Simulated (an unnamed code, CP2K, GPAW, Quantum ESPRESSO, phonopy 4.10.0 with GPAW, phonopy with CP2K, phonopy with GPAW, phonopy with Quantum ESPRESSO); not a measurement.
# BN (P6_3/mmc): frozen phonons in the unit cell, part 2 of 2

Wanted: relaxed cell and Γ modes of BN (P6_3/mmc), from more than one program.

Quantum ESPRESSO 7.5; DFT LDA, scalar-relativistic, plane waves, JTH PAW pseudopotentials (first level; the others are named where they enter).

So far, highest optical zone-centre mode (no LO-TO term) (cm⁻¹): step 5 (force constants by phonopy, Quantum ESPRESSO LDA (own cell)) 1387; step 8 (force constants by phonopy, GPAW LDA (own cell)) 1387; step 12 (from forces to phonons, CP2K LDA DZVP-MOLOPT-SR-GTH (own cell)) 1392.

The database entry behind the starting cell differs from later determinations by our own check (about 0.3 % short, minor phase), so it need not match the best structure at ambient conditions.

**14. Displaced cells, GPAW LDA szp(dzp)**

Atomic orbitals (szp(dzp)) on a grid make a smaller and less complete basis than plane waves.

This step: DFT LDA, scalar-relativistic, numerical atomic orbitals (szp(dzp)), GPAW PAW setups (GPAW 26.7.0).

Contents of forces.py:

```python
import os
import numpy as np
from ase.io import read, write
from gpaw import GPAW, FermiDirac
from glob import glob
from ase.parallel import parprint, world

def calculator(label):
    return GPAW(mode='lcao', basis='szp(dzp)', h=0.14, xc='LDA', kpts={'size': (9, 9, 4), 'gamma': True},
                occupations=FermiDirac(0.01), convergence={'density': 1e-7}, maxiter=200, txt=label + '.txt')

forces = []
for name in sorted(glob('POSCAR-*')):
    atoms = read(name, format='vasp')
    atoms.calc = calculator(name.replace('POSCAR', 'disp'))
    forces.append(atoms.get_forces())
    parprint(name, 'energy', round(atoms.get_potential_energy(), 6), 'eV  largest force', round(float(abs(forces[-1]).max()), 5), 'eV/A', flush=True)
if world.rank == 0:
    np.save('forces.npy', np.array(forces))
```

Contents of POSCAR:

```
B  N 
 1.0000000000000000
     2.4876732072089536    0.0000000000000000    0.0000000000000000
    -1.2438366036044768    2.1543881937568634    0.0000000000000000
     0.0000000000000000    0.0000000000000000    6.4313545000000021
 B   N  
   2   2
Direct
  0.3333333333333333  0.6666666666666666  0.2500000000000000
  0.6666666666666666  0.3333333333333333  0.7500000000000000
  0.3333333333333333  0.6666666666666666  0.7500000000000000
  0.6666666666666666  0.3333333333333333  0.2500000000000000
```

Contents of displace.py:

```python
import phonopy
from phonopy.interface.calculator import read_crystal_structure, write_supercells_with_displacements

cell, info = read_crystal_structure('POSCAR', interface_mode='vasp')
ph = phonopy.Phonopy(cell, supercell_matrix=[1, 1, 1], primitive_matrix='P')
ph.generate_displacements(distance=0.02)
write_supercells_with_displacements('vasp', ph.supercell, ph.supercells_with_displacements)
ph.save('phonopy_disp.yaml')
print(len(ph.supercells_with_displacements), 'displaced supercells of', len(ph.supercell), 'atoms')
```

Launch:

```
python displace.py
mpirun -n 4 gpaw python forces.py
```

Worked out from the results:

```
net force left over, by displaced cell : 0.00665, 0.01947 eV/Å
```

The largest force component is 0.35 eV/Å.

**15. From forces to phonons, GPAW LDA szp(dzp)**

Contents of phonons.py:

```python
import numpy as np
import phonopy

ph = phonopy.load('phonopy_disp.yaml', produce_fc=False, is_nac=False)
f = np.load('forces.npy')
ph.forces = f - f.mean(axis=1, keepdims=True)
ph.produce_force_constants()
ph.symmetrize_force_constants()
ph.run_qpoints([[0, 0, 0]])
print('THz', np.round(ph.qpoints.frequencies[0], 3))
ph.set_irreps([0, 0, 0], degeneracy_tolerance=0.05)
ph.show_irreps()
```

Launch:

```
python phonons.py
```

Numbers from this step:

- highest optical zone-centre mode (no LO-TO term): 1464 cm⁻¹
- lowest optical zone-centre mode: -192.3 cm⁻¹

No LO-TO term; unit eigenvectors of the mass-weighted matrix. The modes at Γ (shares of kinetic energy by element, %) (negative means imaginary):

```csv
mode,frequency (cm⁻¹),B %,N %
1,-192.3,43,57
2,-192.3,43,57
3,-109.7,42,58
4,0.0,44,56
5,0.0,44,56
6,0.0,44,56
7,612.6,56,44
8,698.0,58,42
9,1453.8,57,43
10,1453.8,57,43
11,1464.2,56,44
12,1464.2,56,44
```

Displacements in mode 1 (-192.3 cm⁻¹), the largest set to 1:
```
B1  -0.99  0.10  0.00
B2   0.99 -0.10  0.00
N3   1.00 -0.10  0.00
N4  -1.00  0.10  0.00
```

Displacements in mode 10 (1453.8 cm⁻¹), the largest set to 1:
```
B1   1.00  0.00  0.00
B2  -1.00  0.00  0.00
N3   0.76  0.00  0.00
N4  -0.76  0.00  0.00
```

The highest optical mode goes from 1387 cm⁻¹ in the first level to 1464 cm⁻¹ in the same cell. An imaginary mode of 192i cm⁻¹ appears.

**16. Side by side: Quantum ESPRESSO LDA JTH PAW 50 (own cell) and GPAW LDA szp(dzp)**

Worked out from the results:

```
root-mean-square difference : 158.1 cm⁻¹
largest difference          : 244.6 cm⁻¹
```

Mode numbers are those of the first run; the acoustic modes at Γ are left out. Frequencies side by side, by row:

```csv
q (reciprocal lattice),mode,Quantum ESPRESSO LDA JTH PAW 50 (own cell) (cm⁻¹),GPAW LDA szp(dzp) (cm⁻¹)
0 0 0,4,52.33,-192.3
0 0 0,5,52.33,-192.3
0 0 0,6,121.2,-109.7
0 0 0,7,748.6,612.6
0 0 0,8,810.5,698
0 0 0,9,1387,1454
0 0 0,10,1387,1454
0 0 0,11,1387,1464
0 0 0,12,1387,1464
```

The largest difference on the solved modes is 244.6 cm⁻¹, 18 % of the first level's highest frequency, between 52 and 192i cm⁻¹ as paired by rank.

**17. The ladder**

Results are set side by side.

Optical modes at the zone centre, no LO-TO term. Levels:

```csv
level,volume (Å³/atom),highest (cm⁻¹),median (cm⁻¹),lowest optical (cm⁻¹),imaginary modes
Quantum ESPRESSO LDA JTH PAW 50 (own cell),8.617,1387,810.5,52.3,0
GPAW LDA 650 (own cell),8.547,1387,807.7,55.8,0
CP2K LDA DZVP-MOLOPT-SR-GTH 1200 (own cell),8.763,1392,807.9,53.1,0
GPAW LDA szp(dzp),8.617,1464,698,-192.3,3
```

The highest mode spans 1386.8 to 1464.2 cm⁻¹ over the rows.

**18. What came out**

```json
{
 "space group after relaxation": "P6_3/mmc",
 "highest and lowest optical mode, Quantum ESPRESSO LDA JTH PAW 50 (own cell)": "1387 and 52 cm⁻¹",
 "highest and lowest optical mode, GPAW LDA 650 (own cell)": "1387 and 56 cm⁻¹",
 "highest and lowest optical mode, CP2K LDA DZVP-MOLOPT-SR-GTH 1200 (own cell)": "1392 and 53 cm⁻¹",
 "highest and lowest optical mode, GPAW LDA szp(dzp)": "1464 and -192 cm⁻¹",
 "highest optical zone-centre mode (no LO-TO term) (first level)": "1387 cm⁻¹"
}
```

In words: With Quantum ESPRESSO LDA the optical modes of BN at the zone centre run from 52 to 1387 cm⁻¹, so it is stable at Γ. Without the LO-TO term the highest polar mode is the transverse one. In the first level's cell, GPAW LDA szp(dzp) misses Quantum ESPRESSO LDA JTH PAW 50 by 11 % of its highest frequency (root mean square). Each in its own relaxed cell, GPAW LDA 650 misses Quantum ESPRESSO LDA JTH PAW 50 by 0.24 %, and CP2K LDA DZVP-MOLOPT-SR-GTH 1200, the farthest, misses it by 0.36 % of its highest frequency (root mean square). Of the further levels GPAW LDA 650 (own cell) and CP2K LDA DZVP-MOLOPT-SR-GTH 1200 (own cell) stand closest, 0.47 % apart by the same measure. Imaginary modes count as negative numbers here; near zero a small change of the force constants moves a frequency far, so these shares overstate differences in soft modes and another measure could rank the levels otherwise. Where modes are paired by rank, a crossing of modes can hide larger changes than these shares show. Only GPAW LDA szp(dzp) has imaginary modes at the zone centre. No LO-TO term was added to the displaced-cell results, so polar modes near Γ lack their splitting. These are harmonic frequencies at zero temperature: anharmonic shifts and linewidths and thermal expansion are left out. The unnamed code's run uses PAW files made for PBE under another functional.

[Host names and launcher messages were left out of these logs when they were recorded.]

[Logs are printed without paths, hosts, clocks, repeated set-up lines and the standing remarks that a program may print on its own settings, such as how far it seeks lower states.]

[Hosts, paths, dates, database ids (printed as entryN), source tags and the programs' standing remarks are cut or masked in the printed files.]
